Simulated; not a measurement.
# Collinear magnetic orders of Rb2CoF4

A self-consistent run ends on one state, which hangs on the start. Several orders of Rb2CoF4 are therefore started and their energies compared.

Calculated with an electronic-structure code; PBEsol with U = 3.5 eV on Co d; plane-wave spin-polarised DFT, collinear, default PAW files, self-consistent single point.

This is a report of a sequence of runs, with most program output left out.

## (1) Starting point

Symmetry: I4/mmm, No. 139, tetragonal system. Conventional cell: a = 4.204 Å, b = 4.204 Å, c = 13.878 Å, α = 90.00°, β = 90.00°, γ = 90.00°. Nearest to Rb lie 9 F at 2.89 to 2.97 Å. Nearest to Co lie 6 F at 2.04 to 2.10 Å. Nearest to F lie 2 Co at 2.10 Å and 4 Rb at 2.91 Å. F has 1 Co at 2.04 Å and 5 Rb at 2.89 to 2.97 Å nearest. Farther neighbours and most contacts between anions are not listed.

Structure file:

```cif
data_structure
_symmetry_space_group_name_H-M 'P 1'
_symmetry_Int_Tables_number 1
_cell_length_a 7.5488
_cell_length_b 7.5488
_cell_length_c 7.5488
_cell_angle_alpha 147.666
_cell_angle_beta 147.666
_cell_angle_gamma 46.378
_cell_volume 122.62
loop_
_atom_site_label
_atom_site_type_symbol
_atom_site_fract_x
_atom_site_fract_y
_atom_site_fract_z
_atom_site_occupancy
Rb1 Rb 0.64525 0.64525 0.00000 1
Rb2 Rb 0.35475 0.35475 0.00000 1
Co3 Co 0.00000 0.00000 0.00000 1
F4 F 0.00000 0.50000 0.50000 1
F5 F 0.50000 0.00000 0.50000 1
F6 F 0.85329 0.85329 0.00000 1
F7 F 0.14671 0.14671 0.00000 1
```

## (2) Run 1 (ferro +)

The first start has every moment pointing the same way.

File input.yaml:

```yaml
crystal:
  lattice:
    - [-2.101867, 2.101867, 6.938967]
    - [2.101867, -2.101867, 6.938967]
    - [2.101867, 2.101867, -6.938967]
  atoms:
    - { symbol: Rb, position: [0.645246, 0.645246, 0.0] }
    - { symbol: Rb, position: [0.354754, 0.354754, 0.0] }
    - { symbol: Co, position: [0.0, 0.0, 0.0], spin: 3.0 }
    - { symbol: F, position: [0.0, 0.5, 0.5] }
    - { symbol: F, position: [0.5, 0.0, 0.5] }
    - { symbol: F, position: [0.85329, 0.85329, 0.0] }
    - { symbol: F, position: [0.14671, 0.14671, 0.0] }
magnetization:
  spin_polarized: true
kpoints:
  mp_grid: { grid: [10, 10, 10] }
hamiltonian:
  xc: pbesol
  hubbard: { sites: [{ species: Co, l: d, u_eff: 3.5 }] }
scf:
  occupations: { method: fermi_dirac, width: 0.1 }
checkpoint:
  write: ground.run
  compress: false
  write_wavefunctions: false
  write_every: 100000
```

Launch:

```bash
dft run input.yaml --threads 8 --pin off --max-ram 15360MiB --backend cpu --events-out ev --progress --plain --runs-dir out
```

The job ended after 4.9 min (8 threads of Intel Xeon Platinum 8259CL at 2.50GHz (Skylake/Cascade Lake), shared host; peak memory 10 GiB).

Site moment by atom:

```
atom  site moment (μB)
 Rb1              0.00
 Rb2              0.00
 Co3              2.61
  F4              0.05
  F5              0.05
  F6              0.04
  F7              0.04
```

The run ends ferromagnetic, with moments up to 2.61 μB.

## (3) Run 2 (antiferro q=(0,0,1/2) +−)

Wavevectors q are in fractions of the reciprocal vectors of the first cell as typed.

Now an order with opposed moments, at the same cutoff and smearing.

To compare like with like, the orbital state of the lowest run so far is carried over.

The cell is doubled to 14 atoms to hold this order.

File input.yaml:

```yaml
crystal:
  lattice:
    - [-2.101867, 2.101867, 6.938967]
    - [2.101867, -2.101867, 6.938967]
    - [4.203734, 4.203734, -13.877934]
  atoms:
    - { symbol: Rb, position: [0.645246, 0.645246, 0.0] }
    - { symbol: Rb, position: [0.645246, 0.645246, 0.5] }
    - { symbol: Rb, position: [0.354754, 0.354754, 0.0] }
    - { symbol: Rb, position: [0.354754, 0.354754, 0.5] }
    - { symbol: Co, position: [0.0, 0.0, 0.0], spin: 3.0 }
    - { symbol: Co, position: [0.0, 0.0, 0.5], spin: -3.0 }
    - { symbol: F, position: [0.0, 0.5, 0.25] }
    - { symbol: F, position: [0.0, 0.5, 0.75] }
    - { symbol: F, position: [0.5, 0.0, 0.25] }
    - { symbol: F, position: [0.5, 0.0, 0.75] }
    - { symbol: F, position: [0.85329, 0.85329, 0.0] }
    - { symbol: F, position: [0.85329, 0.85329, 0.5] }
    - { symbol: F, position: [0.14671, 0.14671, 0.0] }
    - { symbol: F, position: [0.14671, 0.14671, 0.5] }
magnetization:
  spin_polarized: true
kpoints:
  mp_grid: { grid: [10, 10, 5] }
hamiltonian:
  xc: pbesol
  hubbard:
    occupation_matrices:
      a2_more:
        matrix:
          - [0.9966, 0.0, 0.0, 0.0, 0.0]
          - [0.0, 0.998, 0.0, 0.0, 0.0]
          - [0.0, 0.0, 0.998, 0.0, 0.0]
          - [0.0, 0.0, 0.0, 0.9971, 0.0]
          - [0.0, 0.0, 0.0, 0.0, 0.998]
      a2_less:
        matrix:
          - [0.1507, 0.0561, -0.0561, 0.0, 0.1691]
          - [0.0561, 0.5886, 0.3783, 0.1153, 0.2526]
          - [-0.0561, 0.3783, 0.5886, 0.1153, -0.2526]
          - [0.0, 0.1153, 0.1153, 0.1109, 0.0]
          - [0.1691, 0.2526, -0.2526, 0.0, 0.7845]
    sites:
      - { site: 4, l: d, u_eff: 3.5, starting_ns: [{ spin: up, occupation_matrix: a2_more }, { spin: down, occupation_matrix: a2_less }] }
      - { site: 5, l: d, u_eff: 3.5, starting_ns: [{ spin: up, occupation_matrix: a2_less }, { spin: down, occupation_matrix: a2_more }] }
scf:
  occupations: { method: fermi_dirac, width: 0.1 }
  lower_state_search: "off"
checkpoint:
  write: ground.run
  compress: false
  write_wavefunctions: false
  write_every: 100000
```

Elapsed: 44 s, on 8 threads; peak memory 4.4 GiB.

Site moment by atom:

```csv
atom,site moment (μB)
Rb1,0.00
Rb2,0.00
Rb3,0.00
Rb4,0.00
Co5,2.59
Co6,-2.59
F7,0.00
F8,0.00
F9,0.00
F10,0.00
F11,0.03
F12,-0.03
F13,0.03
F14,-0.03
```

The run ends antiferromagnetic, with moments up to 2.59 μB, 5.28 meV an atom below the first run in free energy.

## (4) Start 3: antiferro q=(0,1/2,0) +−

The density is converged from the given moments; the state reached depends on that start.

To compare like with like, the orbital state of the lowest run so far is carried over.

This order needs a doubled cell of 14 atoms.

This run holds the same structure in another cell (b 7.549 → 15.098 Å, c 15.098 → 7.549 Å).

File input.yaml:

```yaml
crystal:
  lattice:
    - [-2.101867, 2.101867, 6.938967]
    - [4.203734, -4.203734, 13.877934]
    - [2.101867, 2.101867, -6.938967]
  atoms:
    - { symbol: Rb, position: [0.645246, 0.322623, 0.0] }
    - { symbol: Rb, position: [0.645246, 0.822623, 0.0] }
    - { symbol: Rb, position: [0.354754, 0.177377, 0.0] }
    - { symbol: Rb, position: [0.354754, 0.677377, 0.0] }
    - { symbol: Co, position: [0.0, 0.0, 0.0], spin: 3.0 }
    - { symbol: Co, position: [0.0, 0.5, 0.0], spin: -3.0 }
    - { symbol: F, position: [0.0, 0.25, 0.5] }
    - { symbol: F, position: [0.0, 0.75, 0.5] }
    - { symbol: F, position: [0.5, 0.0, 0.5] }
    - { symbol: F, position: [0.5, 0.5, 0.5] }
    - { symbol: F, position: [0.85329, 0.426645, 0.0] }
    - { symbol: F, position: [0.85329, 0.926645, 0.0] }
    - { symbol: F, position: [0.14671, 0.073355, 0.0] }
    - { symbol: F, position: [0.14671, 0.573355, 0.0] }
magnetization:
  spin_polarized: true
kpoints:
  mp_grid: { grid: [10, 5, 10] }
hamiltonian:
  xc: pbesol
  hubbard:
    occupation_matrices:
      a2_more:
        matrix:
          - [0.9953, 0.0, 0.0, 0.0, 0.0]
          - [0.0, 0.998, 0.0, 0.0, 0.0]
          - [0.0, 0.0, 0.998, 0.0, 0.0]
          - [0.0, 0.0, 0.0, 0.9948, 0.0]
          - [0.0, 0.0, 0.0, 0.0, 0.998]
      a2_less:
        matrix:
          - [0.1562, 0.0542, -0.0542, 0.0, 0.1737]
          - [0.0542, 0.582, 0.3902, 0.1047, 0.2415]
          - [-0.0542, 0.3902, 0.582, 0.1047, -0.2415]
          - [0.0, 0.1047, 0.1047, 0.1169, 0.0]
          - [0.1737, 0.2415, -0.2415, 0.0, 0.8011]
    sites:
      - { site: 4, l: d, u_eff: 3.5, starting_ns: [{ spin: up, occupation_matrix: a2_more }, { spin: down, occupation_matrix: a2_less }] }
      - { site: 5, l: d, u_eff: 3.5, starting_ns: [{ spin: up, occupation_matrix: a2_less }, { spin: down, occupation_matrix: a2_more }] }
scf:
  occupations: { method: fermi_dirac, width: 0.1 }
  lower_state_search: "off"
checkpoint:
  write: ground.run
  compress: false
  write_wavefunctions: false
  write_every: 100000
```

Wall time 80 s (8 threads); peak memory 6.4 GiB; 10 min of CPU time.

Site moment by atom:

```csv
atom,site moment (μB)
Rb1,0.00
Rb2,0.00
Rb3,0.00
Rb4,0.00
Co5,2.60
Co6,-2.60
F7,0.00
F8,0.00
F9,0.05
F10,-0.05
F11,-0.04
F12,0.04
F13,0.04
F14,-0.04
```

The run ends antiferromagnetic, with moments up to 2.60 μB, 2.72 meV an atom below the first run in free energy.

## (5) Start 4: ferro +

A self-consistent run from these starting moments shows which magnetic state they lead to.

The same order again, its shells started from the orbital state of the lowest run.

File input.yaml:

```yaml
crystal:
  lattice:
    - [-2.101867, 2.101867, 6.938967]
    - [2.101867, -2.101867, 6.938967]
    - [2.101867, 2.101867, -6.938967]
  atoms:
    - { symbol: Rb, position: [0.645246, 0.645246, 0.0] }
    - { symbol: Rb, position: [0.354754, 0.354754, 0.0] }
    - { symbol: Co, position: [0.0, 0.0, 0.0], spin: 3.0 }
    - { symbol: F, position: [0.0, 0.5, 0.5] }
    - { symbol: F, position: [0.5, 0.0, 0.5] }
    - { symbol: F, position: [0.85329, 0.85329, 0.0] }
    - { symbol: F, position: [0.14671, 0.14671, 0.0] }
magnetization:
  spin_polarized: true
kpoints:
  mp_grid: { grid: [10, 10, 10] }
hamiltonian:
  xc: pbesol
  hubbard:
    occupation_matrices:
      a2_more:
        matrix:
          - [0.9953, 0.0, 0.0, 0.0, 0.0]
          - [0.0, 0.998, 0.0, 0.0, 0.0]
          - [0.0, 0.0, 0.998, 0.0, 0.0]
          - [0.0, 0.0, 0.0, 0.9948, 0.0]
          - [0.0, 0.0, 0.0, 0.0, 0.998]
      a2_less:
        matrix:
          - [0.1562, 0.0542, -0.0542, 0.0, 0.1737]
          - [0.0542, 0.582, 0.3902, 0.1047, 0.2415]
          - [-0.0542, 0.3902, 0.582, 0.1047, -0.2415]
          - [0.0, 0.1047, 0.1047, 0.1169, 0.0]
          - [0.1737, 0.2415, -0.2415, 0.0, 0.8011]
    sites:
      - { site: 2, l: d, u_eff: 3.5, starting_ns: [{ spin: up, occupation_matrix: a2_more }, { spin: down, occupation_matrix: a2_less }] }
scf:
  occupations: { method: fermi_dirac, width: 0.1 }
  lower_state_search: "off"
checkpoint:
  write: ground.run
  compress: false
  write_wavefunctions: false
  write_every: 100000
```

It took 40 s on 8 threads; peak memory 2.3 GiB.

The run ends ferromagnetic, with moments up to 2.61 μB.

It ends on the same state as the earlier run of this order.

## (6) Ranking

Lowest of the starts tried; no proof of the ground state. Ranking, by row:

```
             typed order        final state  order kept  energy over the lowest (meV an atom)  energy (meV a magnetic atom)  largest moment (μB)  net moment (μB a cell)  atoms
antiferro q=(0,0,1/2) +-  antiferromagnetic         yes                                     0                             0                2.585                       0     14
antiferro q=(0,1/2,0) +-  antiferromagnetic         yes                                 2.559                         17.91                2.595                       0     14
                 ferro +      ferromagnetic         yes                                  5.28                         36.96                2.606                       3      7
```

## (7) What came out

```yaml
lowest_state_found: antiferromagnetic (typed antiferro q=(0,0,1/2) +−)
largest_site_moment_in_that_state: 2.59 μB
net_moment_a_cell_in_that_state: 0 μB
next_state: antiferromagnetic, 17.9 meV a magnetic atom higher
```

Of the runs that finished, the antiferromagnetic state from the start «antiferro q=(0,0,1/2) +−» lies lowest, with moments up to 2.59 μB, 18 meV a magnetic atom below the next, another antiferromagnetic state. The moments on Co change by no more than 1 % between the orders, so they keep their size.

**Limits.** Only 3 distinct collinear end states were compared; further patterns, canted and longer-period orders are not in the ranking. The cell is a computed entry of a database, at its computed volume; whether it is the phase that this substance takes at low temperature was not checked, so the results belong to this structure alone. The program's own search for lower states was off in the run that this rests on.

[Logs and program files are shortened in this print: banners, set-up blocks, solver, clock and traceback lines can be left out without a mark of their own.]

[Logs are printed without paths, hosts, clocks, repeated set-up lines and the standing remarks that a program may print on its own settings, such as how far it seeks lower states.]

[Hosts, paths, dates, database ids (printed as entryN), source tags and the programs' standing remarks are cut or masked in the printed files.]

[Where a cell is said to come from a database of computed structures, the database is the Materials Project.]
